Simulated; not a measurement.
# The substitutional impurity Li_Ca in CaO (Fm-3m) at charge −1, part 2 of 2

Aim: the structure, spin and electronic states of Li_Ca in CaO (Fm-3m) with charge −1. The model is a cell of 54 host atoms with 1 Ca taken out and 1 Li put in.

Plane-wave PAW DFT, r2SCAN; relaxation and single points of a defect supercell at fixed charge in a uniform background.

So far: Set-up; Relaxation, r2SCAN.

### 3. Levels and charges at this geometry

Level of this step: plane-wave PAW DFT, r2SCAN; single point of a charged defect supercell on the structure relaxed with r2SCAN; PAW set soft_1.

Defect states can disperse in a cell of this size, so the energy is taken again at a 2×2×2 shifted mesh, on the relaxed structure. This run also reports how far each state near the gap is spread.

The sampling is now a 2×2×2 shifted mesh.

Contents of qm1.point/input.yaml:

```yaml
crystal:
  checkpoint: "../qm1.relax.run"
  host: checkpoint
total_charge: -1
basis:
  ecutwfc: 500
  xc_grid: 2
hamiltonian:
  xc: r2scan
  pseudopotentials: { kind: paw, paw: { folder: soft_1 } }
kpoints:
  mp_grid: { grid: [2, 2, 2], shift: [0.5, 0.5, 0.5] }
scf:
  occupations: { method: fermi_dirac, width: 0.01 }
  max_iter: 60
output:
  forces: true
  eigenvalues: true
  charged_corrections:
    epsilon: 3.85
    static_epsilon: 16.67
    defect_position: [0.666667, 0.666667, 0.333333]
  eigenstates: { localisation: true }
  populations: true
  band_densities: [{ bands: [v1, v1] }, { bands: [c1, c1] }]
  write_density: true
  write_potential: true
  volumetric_format: npy
  elf: true
checkpoint:
  read: "../qm1.relax.run"
  write: "../qm1.point.run"
  compress: false
  write_wavefunctions: false
  write_every: 100000
```

Command:

```sh
$ dft run input.yaml --threads 4 --pin off --max-ram 15073MiB --backend cpu --events-out ev --progress --plain --runs-dir out
```

Numbers of over 12 decimals in the logs are rounded to 6 here.

The log of the run:

```text
[...]
crystal.checkpoint: the structure is that of <dir>, a `relax` run, at its step 5: its result, under r2scan at a charge of -1 e; 54 atoms read, 0 with a starting moment; crystal.structure_sha256 for this input is
[...]
Crystal: 54 atoms, lattice volume = 744.345 Å³
Basis set: ecut = 500 eV, 18883 PW (Γ), exchange–correlation on 150×150×150 points (8 copies of the dense FFT grid, shifted against one another)
Bands: 267, of which v1, the nominal top of the filled ones, is band 213 counted from 1 (212 counted from 0)
Symmetry: 1 space group operations
[...]
k-points: 4 of 8 (time reversal used)
[...]
SCF iter   6: F=-63012.180223 eV  HF=-63012.180223 eV  |F-HF|=1.99e-8  |Δ(HF+E_count)|=   7.80e-9  Δρ=2.25e-6  dr2=2.90e-8  dr2_τ=4.26e-9  ethr=2.35e-11  ⟨swp⟩=20.5  Hψ=8026  notcnv=0
SCF 1 converged in 6 iterations: F = -63012.180223 eV  dr2 = 2.90e-8
[...]
SCF converged after 6 iterations
Free energy (F): -63012.180223 eV
[...]
Internal energy: -63012.180223 eV  (E = F + TS)
E sigma→0 (E₀):  -63012.180223 eV
Fermi energy:    9.383649 eV
[...]
--- Forces (eV/Å), atoms counted from 1 ---
  atom   1  Ca     0.00307352     0.00022235    -0.00032555
  atom   2  O      0.00345500     0.00193968     0.00091605
  [... 25 atoms left out ...]
  atom  28  O      0.00281918     0.00385761     0.00702364
  [... 3 atoms left out ...]
  atom  32  O      0.00325992     0.00266380     0.00550112
  [... 1 atom left out ...]
  atom  34  O      0.00017681    -0.00109696    -0.00106923
  atom  35  Ca     0.00543975    -0.00004478    -0.00674110
  [... 8 atoms left out ...]
  atom  44  O      0.00258844    -0.00020997     0.00274668
  atom  45  Ca    -0.00637454    -0.00124893    -0.01009104
  atom  46  O     -0.00308485    -0.00217304    -0.00447742
  atom  47  Ca    -0.00092859     0.00560364    -0.00511193
  [... 2 atoms left out ...]
  atom  50  O     -0.00169537    -0.00352644    -0.00074267
  atom  51  Li     0.00066434     0.00044785     0.00153021
  [... 3 atoms left out ...]
  max |Σ_I F_I| component: 5.34e-2 eV/Å
--- Charged-cell corrections in eV (Makov–Payne, q = -1.000 e, ε = 3.850 of the electrons, 16.670 with the ions) ---
[...]
E_corr1          = +0.595995  (monopole, q²α_M/2εL)
  F Makov-Payne    = n/a  (the rows are of the electrons' constant alone; dft place-levels tells what screens the charge)
[...]
--- Band table (eV) ---
[...]
[... further k-points left out ...]
--- Löwdin populations: 54 sites ---
  site symbol       q [e]
     0     Ca      8.3399
     1      O      7.3711
  [... 25 atoms left out ...]
    27      O      7.3619
  [... 3 atoms left out ...]
    31      O      7.3618
  [... 1 atom left out ...]
    33      O      7.3618
    34     Ca      8.3358
  [... 8 atoms left out ...]
    43      O      7.3619
    44     Ca      8.3357
    45      O      7.3619
    46     Ca      8.3357
  [... 2 atoms left out ...]
    49      O      7.3618
    50     Li      2.3314
  [... 3 atoms left out ...]
  spilling = 0.018558 (of n_electrons = 426.000000)
--- Band densities, each state counted as filled ---
  window                                       electrons  max residual (eV)  cut levels
  bands: [v1, v1]                               2.000000             1.1e-9           1
  bands: [c1, c1]                               2.000000             6.8e-5           0
```

Run time: 95 s. Hardware: 4 threads of Intel Xeon Platinum 8259CL at 2.50GHz (Skylake/Cascade Lake), shared host; peak memory 4.7 GiB; 5.7 min of CPU time.

The column dr2 measures how far the density is from self-consistency, as an energy; F and HF (Harris–Foulkes) agree once it is small.

Under r2SCAN at a 2×2×2 shifted mesh the largest force component on this structure is 0.01 eV/Å.

States next to the filling edge at the first k-point, on the run's own zero (eigenstates.tsv). The participation number counts the atoms that a state is spread over, of 54; bands count from 0.

```csv
spin,band,energy (eV),occupation,participation,largest share on,share
both,207,6.814,2.00,20.9,O46,0.06
both,208,6.857,2.00,12.1,O28,0.17
both,209,6.857,2.00,12.0,O44,0.18
both,210,6.932,2.00,27.8,O46,0.05
both,211,7.099,2.00,24.9,O28,0.07
both,212,7.100,2.00,24.9,O46,0.07
both,213,11.902,0.00,43.9,Ca5,0.03
both,214,11.904,0.00,43.7,Ca27,0.03
both,215,11.904,0.00,43.6,Ca21,0.03
both,216,12.397,0.00,43.1,Ca19,0.04
both,217,12.400,0.00,42.6,Ca1,0.04
```

Under r2SCAN at the first k-point of a 2×2×2 shifted mesh, the highest filled state is spread over 25 of 54 atoms, and the lowest empty one, 4.80 eV above it, is spread over 44 of 54 atoms.

Valence electrons by atom (Löwdin), nearest atoms first, with the excess over far atoms of the same element, which can also hold differences between inequivalent host sites (the log counts sites from 0):

```
atom  distance from the centre (Å)  electrons  excess
Li51                          0.02      2.331       -
 O28                          2.44      7.362  -0.009
 O34                          2.44      7.362  -0.009
 O46                          2.44      7.362  -0.009
 O32                          2.45      7.362  -0.009
 O44                          2.45      7.362  -0.009
 O50                          2.45      7.362  -0.009
Ca47                          3.33      8.336  -0.003
```

Smooth density of the highest filled band in the ac plane at fractional y = 0.667, through the centre, with atoms of Ca and Li within 0.45 Å of it.

Values in units of 1e-3 Å⁻³, 13 rows by 16 columns, each cell a mean:
```
0.6 0.3 0.2 0.3 0.2 0.3 0.3 0.2 0.4 0.3 0.6 0.7 0.2 0.2 0.2 0.2
0.2 0.2 0.2 0.4 0.4 0.1 0.1 0.1 0.4 0.6 0.3 0.3 0.2 0.1 0.2 0.1
0.2 0.5 0.3 0.1 0.2 0.1 0.2 0.2 0.1 0.3 0.3 0.4 0.7 0.2 0.1 0.1
0.2 0.3 0.4 0.2 0.4 0.4 0.1 0.2 0.2 0.3 0.8 0.4 0.4 0.4 0.2 0.3
0.3 0.2 0.1 0.1 0.2 0.7 0.8 0.2 0.3 0.3 0.6 0.8 0.2 0.1 0.1 0.2
0.2 0.1 0.1 0.2 0.2 0.2 0.6 0.3 0.7 0.9 0.5 0.5 0.2 0.1 0.2 0.1
0.3 0.5 0.2 0.1 0.2 0.2 0.6 0.6 0.4 0.8 0.6 0.9 1.0 0.3 0.1 0.1
0.3 0.5 0.6 0.2 0.3 0.4 0.6 1.1 0.7 0.3 0.3 0.6 1.4 1.0 0.3 0.4
0.8 0.4 0.2 0.2 0.7 0.8 0.5 0.6 0.6 0.3 0.1 0.2 0.4 0.7 0.5 0.6
0.5 0.3 0.3 0.6 0.4 0.4 0.4 0.4 1.1 1.0 0.3 0.3 0.4 0.8 0.9 0.3
0.2 0.2 0.1 0.4 0.5 0.2 0.2 0.1 0.6 1.1 0.7 0.7 0.7 0.4 0.7 0.5
0.1 0.2 0.2 0.1 0.2 0.2 0.2 0.2 0.1 0.3 0.5 0.7 1.1 0.6 0.3 0.5
0.4 0.2 0.1 0.1 0.3 0.3 0.1 0.1 0.1 0.4 0.8 0.4 0.4 0.4 0.4 1.1
```
Columns run along a (10.2 Å), rows up along c (10.2 Å). Atoms in or near the plane, at fractional coordinates: Ca at (0.00, 0.00), Ca at (0.00, 0.33), Ca at (0.00, 0.67), Ca at (0.33, 0.00), Ca at (0.34, 0.33), Ca at (0.34, 0.66), Ca at (0.67, 0.00), Li at (0.67, 0.33), Ca at (0.67, 0.66).

Smooth density of the lowest empty band in the ac plane at fractional y = 0.667, through the centre, with atoms of Ca and Li within 0.45 Å of it.

Ten steps, logarithmic in the rise over the least value, from '0' (0.00 × 1e-2 Å⁻³) to '9' (1.13 × 1e-2 Å⁻³), each cell a mean:
```
99987778999997777899998766789
99877777899998777778998766678
78766677778877777666787766667
77766667777776677766677766666
77776667777666667776667777777
87777667887666667887767777888
99877778999766667999877777899
99977778999987677999997777899
99987667899997777899998767799
99987666789987766778998766778
88877666678876666666787766677
77777666667765544445677766667
77777776777765433334566777677
87777778888765432112346677888
98766679999865432100134567999
99866668999876542100013456899
99976667899997654210002345689
99987767799998765431112345678
77777777777777776543222345677
76666777777666677654444445677
76666677777666667776555555677
87666678988776667887766666789
98766679999877677999887777899
99876779999987777999998777899
```
Columns run along a (10.2 Å), rows up along c (10.2 Å). Atoms in or near the plane, at fractional coordinates: Ca at (0.00, 0.00), Ca at (0.00, 0.33), Ca at (0.00, 0.67), Ca at (0.33, 0.00), Ca at (0.34, 0.33), Ca at (0.34, 0.66), Ca at (0.67, 0.00), Li at (0.67, 0.33), Ca at (0.67, 0.66).

Valence density in the ac plane at fractional y = 0.667, through the centre, with atoms of Ca and Li within 0.45 Å of it. It is the smooth field of the valence electrons, not physical close to the nuclei.

Values in e/Å³, 13 rows by 16 columns, each cell a mean:
```
3.7 1.3 0.1 0.1 0.8 3.6 2.6 0.3 0.1 0.3 2.4 3.4 0.7 0.1 0.1 1.6
0.2 0.2 0.1 0.1 0.1 0.2 0.3 0.1 0.1 0.1 0.1 0.3 0.2 0.1 0.1 0.1
0.1 0.1 0.1 0.1 0.2 0.1 0.1 0.1 0.1 0.2 0.2 0.1 0.1 0.1 0.2 0.2
2.3 0.3 0.1 0.2 2.0 2.9 0.7 0.1 0.1 1.3 3.2 1.2 0.1 0.1 0.7 3.2
5.2 1.5 0.1 0.1 1.5 5.3 3.1 0.3 0.1 0.8 4.6 4.3 0.6 0.1 0.3 3.0
0.9 0.6 0.1 0.1 0.1 0.8 1.1 0.2 0.1 0.1 0.5 1.2 0.4 0.1 0.1 0.2
0.1 0.1 0.1 0.1 0.1 0.1 0.1 0.1 0.1 0.1 0.1 0.1 0.1 0.1 0.1 0.1
0.8 0.1 0.1 0.2 1.4 1.6 0.3 0.1 0.1 0.1 0.4 0.1 0.1 0.1 0.6 1.9
4.9 0.9 0.1 0.1 2.2 5.7 2.6 0.2 0.1 0.1 4.4 2.2 0.0 0.1 0.6 4.4
2.3 1.0 0.1 0.1 0.3 1.8 1.9 0.3 0.1 0.1 0.3 0.6 0.0 0.1 0.1 0.8
0.1 0.1 0.1 0.1 0.1 0.1 0.1 0.1 0.1 0.1 0.1 0.1 0.1 0.1 0.1 0.1
0.3 0.1 0.1 0.2 0.7 0.5 0.1 0.1 0.1 0.6 0.8 0.2 0.1 0.1 0.4 0.9
4.0 0.6 0.1 0.2 2.9 4.9 1.4 0.1 0.1 1.5 5.2 2.9 0.3 0.1 0.8 4.5
```
Columns run along a (10.2 Å), rows up along c (10.2 Å). Atoms in or near the plane, at fractional coordinates: Ca at (0.00, 0.00), Ca at (0.00, 0.33), Ca at (0.00, 0.67), Ca at (0.33, 0.00), Ca at (0.34, 0.33), Ca at (0.34, 0.66), Ca at (0.67, 0.00), Li at (0.67, 0.33), Ca at (0.67, 0.66).

From the caveats of place-levels on the r2SCAN run of this state at a 2×2×2 shifted mesh, each cut to its opening words:

- charge −1: it parts from the run at its places by a charge that spreads by about 3.9 Å along one vector (1.4 Å or more is wide), by its potential at epsilon 3.85, taken [...]
- charge −1: its alignment with the host at atomic sites is doubtful: the cell is too small to show whether the defect's potential has decayed: take a larger one

### 4. What came out

```json
{"charge": "−1", "total moment": "none, the run has no spin polarisation", "energy gained in the first finished relaxation of this state as set up": "0.77 eV, from the randomly displaced start", "largest displacement from the ideal sites": "0.05 Å", "neighbours of Li51": "O 2.43, O 2.44, O 2.44, O 2.46, O 2.46, O 2.46 Å", "move of Li51 off its site": "0.01 Å", "highest filled state at the first k-point": "spread over 25 of 54 atoms", "lowest empty state at the first k-point": "4.80 eV above it, spread over 44 of 54 atoms"}
```

In words: At charge −1 the cell relaxes by 0.77 eV from its start (a figure that depends in part on that start) in its first finished relaxation; after the last one (r2SCAN) atoms stand up to 0.05 Å from the ideal sites; at the first k-point the highest filled state is spread over 25 of 54 atoms and the lowest empty one lies 4.80 eV above it. place-levels (r2SCAN) holds charge −1 at 0 μB, and puts (0/−1) at 0.04 eV above the valence top, with a gap of 4.20 eV. The energy fell by 0.774 eV from the randomly displaced start; against the sites as typed, O28 ends farthest off, by 0.05 Å, once the mean shift is taken out. Against a neutral run at the same places, place-levels reads the difference in charge as wide (3.87 Å where it is widest against the cell, wide from 1.44 Å); the carrier so read can be that of either run. Keep in mind: r2SCAN makes the gap too small and tends to spread out bound carriers.

[Logs are printed without paths, hosts, clocks, repeated set-up lines and the standing remarks that a program may print on its own settings, such as how far it seeks lower states.]

[Hosts, paths, dates, database ids (printed as entryN), source tags and the programs' standing remarks are cut or masked in the printed files.]

[A defect's name tells the site on which it was built; relaxed atoms can leave that site.]

[For some hosts the program warned that the k-mesh of the response run may be too coarse for force constants and the static dielectric constant; such warnings are not shown here.]
